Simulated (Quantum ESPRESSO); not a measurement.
# PrGe3Rh with and without spin polarisation

Does PrGe3Rh keep a moment from a parallel start?

Method: PBE with U = 4.8 eV on Pr f (atomic projectors); plane waves with SSSP 1.3 efficiency PBE potentials, no spin-orbit coupling, in Quantum ESPRESSO 7.5.

**1. Starting point**

It takes space group I4mm (No. 107, tetragonal). Conventional cell: a = 4.415 Å, b = 4.415 Å, c = 10.051 Å, α = 90.00°, β = 90.00°, γ = 90.00°. Nearest to Pr lie 12 Ge at 3.22 to 3.44 Å and 5 Rh at 3.42 to 3.51 Å. Nearest to Ge lie 2 Rh at 2.44 Å and 6 Ge at 2.73 to 3.12 Å and 4 Pr at 3.25 to 3.44 Å. Nearest to Ge lie 1 Rh at 2.39 Å and 4 Ge at 2.73 Å and 4 Pr at 3.22 Å. Rh has 5 Ge at 2.39 to 2.44 Å and 5 Pr at 3.42 to 3.51 Å nearest. Farther neighbours are not listed.

The cell comes from Materials Project 2023-11-01, a database of computed structures, and need not be the stable phase.

The settings of this session are cheaper than careful work needs (see the inputs), so it shows what such settings give, not the properties of the crystal.

**2. Run 1 (ferro +)**

The signs are those of the starting moments on the seeded atoms, the atoms that are given a moment.

pw.in

```
&CONTROL
  calculation = 'scf'
  prefix = 'pwscf'
  outdir = './tmp'
  pseudo_dir = './pseudo'
  disk_io = 'nowf'
/
&SYSTEM
  ibrav = 0
  celldm(1) = 8
  nat = 5
  ntyp = 3
  ecutwfc = 60
  ecutrho = 400
  nbnd = 48
  occupations = 'smearing'
  smearing = 'mv'
  degauss = 0.00734986
  nspin = 2
  starting_magnetization(1) = 0.1538
  starting_magnetization(2) = 0
  starting_magnetization(3) = 0
/
&ELECTRONS
  conv_thr = 1d-08
  electron_maxstep = 150
  mixing_beta = 0.3
/
ATOMIC_SPECIES
Pr    140.9077 Pr.paw.z_13.atompaw.wentzcovitch.v1.2.upf
Ge     72.6300 ge_pbe_v1.4.uspp.F.UPF
Rh    102.9055 Rh_ONCV_PBE-1.0.oncvpsp.upf
CELL_PARAMETERS alat
  -0.5214742492011    0.5214742492011    1.1871333474055
   0.5214742492011   -0.5214742492011    1.1871333474055
   0.5214742492011    0.5214742492011   -1.1871333474055
ATOMIC_POSITIONS crystal
Pr      0.0021963300    0.0021963300    0.0000000000
Ge      0.7393556800    0.2393556800    0.5000000000
Ge      0.2393556800    0.7393556800    0.5000000000
Ge      0.5803666200    0.5803666200    0.0000000000
Rh      0.3421046800    0.3421046800    0.0000000000
K_POINTS automatic
4 4 4 0 0 0
HUBBARD {atomic}
U Pr-4f 4.8000
```

On the command line:

```bash
$ OMP_NUM_THREADS=1 mpirun -n 4 pw.x -nk 4 -in pw.in > pw.out
```

Output:

```text
Program PWSCF v.7.5 starts

     file Pr.paw.z_13.atompaw.wentzcovitch.v1.2.upf: wavefunction(s)  6S 0P 5D 0D 0F renormalized
     Message from routine setup:
     using ibrav=0 with symmetry is DISCOURAGED, use correct ibrav instead

     K-points division:     npool     =       4
     Subspace diagonalization in iterative solution of the eigenvalue problem:

     G-vector sticks info
     --------------------
     sticks:   dense  smooth     PW     G-vecs:    dense   smooth      PW
     Sum        3569    2143    699                89385    41543    7775

     Using Slab Decomposition

     bravais-lattice index     =            0
     lattice parameter (alat)  =       8.0000  a.u.
     unit-cell volume          =     661.1427 (a.u.)^3
     number of atoms/cell      =            5
     number of atomic types    =            3
     number of electrons       =        72.00
     number of Kohn-Sham states=           48
     kinetic-energy cutoff     =      60.0000  Ry
     charge density cutoff     =     400.0000  Ry
     scf convergence threshold =      1.0E-08
     mixing beta               =       0.3000
     number of iterations used =            8  plain     mixing
     Exchange-correlation= PBE
                           (   1   4   3   4   0   0   0)
     Hubbard projectors: atomic
     Hubbard parameters of DFT+U (Dudarev formulation) in eV:
     U(Pr-4f) =  4.8000

     Internal variables: lda_plus_u =T, lda_plus_u_kind = 0

     Internal variables: orbital_resolved =F, hub_pot_fix =F, apply_U = F

     celldm(1)=   8.000000  celldm(2)=   0.000000  celldm(3)=   0.000000
     celldm(4)=   0.000000  celldm(5)=   0.000000  celldm(6)=   0.000000

     crystal axes: (cart. coord. in units of alat)
               a(1) = (  -0.521474   0.521474   1.187133 )
               a(2) = (   0.521474  -0.521474   1.187133 )
               a(3) = (   0.521474   0.521474  -1.187133 )

     reciprocal axes: (cart. coord. in units 2 pi/alat)
               b(1) = ( -0.000000  0.958820  0.421183 )
               b(2) = (  0.958820 -0.000000  0.421183 )
               b(3) = (  0.958820  0.958820  0.000000 )

     PseudoPot. # 1 for Pr read from file:
     Pr.paw.z_13.atompaw.wentzcovitch.v1.2.upf
     Pseudo is Projector augmented-wave + core cor, Zval = 13.0
     Generated using ATOMPAW code
     Shape of augmentation charge: BESSEL
     Using radial grid of 1103 points,  8 beta functions with:
                l(1) =   0
                l(2) =   0
                l(3) =   1
                l(4) =   1
                l(5) =   2
                l(6) =   2
                l(7) =   3
                l(8) =   3
     Q(r) pseudized with 0 coefficients

     PseudoPot. # 2 for Ge read from file:
     ge_pbe_v1.4.uspp.F.UPF
     Pseudo is Ultrasoft + core correction, Zval = 14.0
     Generated by new atomic code, or converted to UPF format
     Using radial grid of  873 points,  6 beta functions with:
                l(1) =   0
                l(2) =   0
                l(3) =   1
                l(4) =   1
                l(5) =   2
                l(6) =   2
     Q(r) pseudized with  8 coefficients,  rinner =    1.400   1.400   1.400
                                                       1.400   1.400

     PseudoPot. # 3 for Rh read from file:
     Rh_ONCV_PBE-1.0.oncvpsp.upf
     Pseudo is Norm-conserving, Zval = 17.0
     Generated using ONCVPSP code by D. R. Hamann
     Using radial grid of 1442 points,  6 beta functions with:
                l(1) =   0
                l(2) =   0
                l(3) =   1
                l(4) =   1
                l(5) =   2
                l(6) =   2

     atomic species   valence    mass     pseudopotential
     Pr               13.00   140.90770     Pr( 1.00)
     Ge               14.00    72.63000     Ge( 1.00)
     Rh               17.00   102.90550     Rh( 1.00)

     Starting magnetic structure
     atomic species   magnetization
     Pr              0.154
     Ge              0.000
     Rh              0.000

      8 Sym. Ops. (no inversion) found

   Cartesian axes

     site n.     atom                  positions (alat units)
         1        Pr     tau(   1) = (  -0.0000000   0.0000000   0.0052147  )
         2        Ge     tau(   2) = (   0.0000000   0.5214742   0.5682942  )
         3        Ge     tau(   3) = (   0.5214742   0.0000000   0.5682942  )
         4        Ge     tau(   4) = (   0.0000000  -0.0000000   1.3779451  )
         5        Rh     tau(   5) = (  -0.0000000  -0.0000000   0.8122477  )

     number of k points=    13  Marzari-Vanderbilt smearing, width (Ry)=  0.0073
                       cart. coord. in units 2pi/alat
        k(    1) = (   0.0000000   0.0000000   0.0000000), wk =   0.0156250
        k(    2) = (   0.2397050   0.2397050   0.0000000), wk =   0.0625000
        k(    3) = (  -0.4794101  -0.4794101   0.0000000), wk =   0.0312500
        k(    4) = (   0.2397050  -0.0000000   0.1052957), wk =   0.1250000
        k(    5) = (   0.4794101   0.2397050   0.1052957), wk =   0.2500000
        [... 8 further k-points ...]

     Dense  grid:    89385 G-vectors     FFT dimensions: (  72,  72,  72)

     Smooth grid:    41543 G-vectors     FFT dimensions: (  60,  60,  60)

     Generating pointlists ...
     new r_m :   0.3137 (alat units)  2.5096 (a.u.) for type    1
     new r_m :   0.2334 (alat units)  1.8668 (a.u.) for type    2
     new r_m :   0.2334 (alat units)  1.8668 (a.u.) for type    3

     Initial potential from superposition of free atoms

     starting charge      71.9895, renormalised to      72.0000

     STARTING HUBBARD OCCUPATIONS:

     =================== HUBBARD OCCUPATIONS ===================
     ------------------------ ATOM    1 ------------------------
     Tr[ns(  1)] (up, down, total) =   2.00000  0.00000  2.00000
     Atomic magnetic moment for atom   1 =   2.00000
     [... lines left out ...]
     Number of occupied Hubbard levels =    2.0000

     Atomic wfc used for Hubbard projectors are NOT orthogonalized

     Starting wfcs are   69 randomized atomic wfcs
     Checking if some PAW data can be deallocated...

     Self-consistent Calculation

     iteration #  1     ecut=    60.00 Ry     beta= 0.30
     Davidson diagonalization with overlap
     ethr =  1.00E-02,  avg # of iterations =  2.0

     =================== HUBBARD OCCUPATIONS ===================
     ------------------------ ATOM    1 ------------------------
     Tr[ns(  1)] (up, down, total) =   0.84745  0.06402  0.91147
     Atomic magnetic moment for atom   1 =   0.78342
     [... lines left out ...]
     Number of occupied Hubbard levels =    0.9115

     total energy              =   -1365.33367148 Ry
     estimated scf accuracy    <       1.98098086 Ry

     total magnetization       =     0.93 Bohr mag/cell
     absolute magnetization    =     1.07 Bohr mag/cell

     iteration #  2     ecut=    60.00 Ry     beta= 0.30
     Davidson diagonalization with overlap
     ethr =  2.75E-03,  avg # of iterations =  2.8

     total energy              =   -1361.56219471 Ry
     estimated scf accuracy    <     111.21735370 Ry

     total magnetization       =     0.26 Bohr mag/cell
     absolute magnetization    =     0.30 Bohr mag/cell

     iteration #  3     ecut=    60.00 Ry     beta= 0.30
     Davidson diagonalization with overlap
     ethr =  2.75E-03,  avg # of iterations =  2.3

     total energy              =   -1366.18000489 Ry
     estimated scf accuracy    <       1.82084479 Ry

     total magnetization       =     0.81 Bohr mag/cell
     absolute magnetization    =     0.81 Bohr mag/cell

     [... further iterations left out ...]

     iteration # 35     ecut=    60.00 Ry     beta= 0.30
     Davidson diagonalization with overlap
     ethr =  1.29E-08,  avg # of iterations =  1.0

     total energy              =   -1366.30702957 Ry
     estimated scf accuracy    <       0.00000234 Ry

     total magnetization       =     2.12 Bohr mag/cell
     absolute magnetization    =     2.25 Bohr mag/cell

     iteration # 36     ecut=    60.00 Ry     beta= 0.30
     Davidson diagonalization with overlap
     ethr =  3.25E-09,  avg # of iterations =  1.7

     total energy              =   -1366.30702985 Ry
     estimated scf accuracy    <       0.00000004 Ry

     total magnetization       =     2.12 Bohr mag/cell
     absolute magnetization    =     2.25 Bohr mag/cell

     iteration # 37     ecut=    60.00 Ry     beta= 0.30
     Davidson diagonalization with overlap
     ethr =  6.04E-11,  avg # of iterations =  4.9

     total energy              =   -1366.30702986 Ry
     estimated scf accuracy    <       0.00000004 Ry

     total magnetization       =     2.12 Bohr mag/cell
     absolute magnetization    =     2.25 Bohr mag/cell

     iteration # 38     ecut=    60.00 Ry     beta= 0.30
     Davidson diagonalization with overlap
     ethr =  5.64E-11,  avg # of iterations =  2.0

     Magnetic moment per site  (integrated on atomic sphere of radius R)
     atom   1 (R=0.314)  charge= 10.6031  magn=  2.0831
     atom   2 (R=0.233)  charge= 11.6673  magn= -0.0038
     atom   3 (R=0.233)  charge= 11.6673  magn= -0.0038
     atom   4 (R=0.233)  charge= 11.6905  magn= -0.0013
     atom   5 (R=0.233)  charge= 14.3927  magn= -0.0383

     End of self-consistent calculation

     =================== HUBBARD OCCUPATIONS ===================
     ------------------------ ATOM    1 ------------------------
     Tr[ns(  1)] (up, down, total) =   2.17758  0.05459  2.23218
     Atomic magnetic moment for atom   1 =   2.12299
     [... lines left out ...]
     Number of occupied Hubbard levels =    2.2322

     [... lines left out ...]
     the Fermi energy is    13.9611 ev

!    total energy              =   -1366.30702986 Ry
     estimated scf accuracy    <          9.9E-09 Ry
     smearing contrib. (-TS)   =      -0.00165169 Ry
     internal energy E=F+TS    =   -1366.30537817 Ry

     The total energy is F=E-TS. E is the sum of the following terms:
     one-electron contribution =    -470.98709612 Ry
     hartree contribution      =     299.51761774 Ry
     xc contribution           =    -209.24878899 Ry
     ewald contribution        =    -566.29296266 Ry
     Hubbard energy            =       0.15718888 Ry
     one-center paw contrib.   =    -419.45133703 Ry

     total magnetization       =     2.12 Bohr mag/cell
     absolute magnetization    =     2.25 Bohr mag/cell

     convergence has been achieved in  38 iterations

=------------------------------------------------------------------------------=
   JOB DONE.
=------------------------------------------------------------------------------=
```

Elapsed: 4.9 min, on 4 MPI ranks of Arm Neoverse V1, shared host; peak memory 1.5 GiB.

Spin moment in the atom's sphere by atom:

```
atom  spin moment in the atom's sphere (μB)
 Pr1                                   2.08
 Ge2                                   0.00
 Ge3                                   0.00
 Ge4                                   0.00
 Rh5                                  -0.04
```

This step gave:

| Item | Value |
| --- | --- |
| smearing term TS | 0.02247 eV |
| magnetization | 2.123 μB |
| absolute magnetization | 2.251 μB |
| final state | ferromagnetic |

(Continued in part 2 of 2.)

[Logs and program files are shortened in this print: banners, set-up blocks, solver, clock and traceback lines can be left out without a mark of their own.]

[Logs are printed without paths, hosts, clocks, repeated set-up lines and the standing remarks that a program may print on its own settings, such as how far it seeks lower states.]

[Hosts, paths, dates, database ids (printed as entryN), source tags and the programs' standing remarks are cut or masked in the printed files.]

[Where a cell is said to come from a database of computed structures, the database is the Materials Project.]
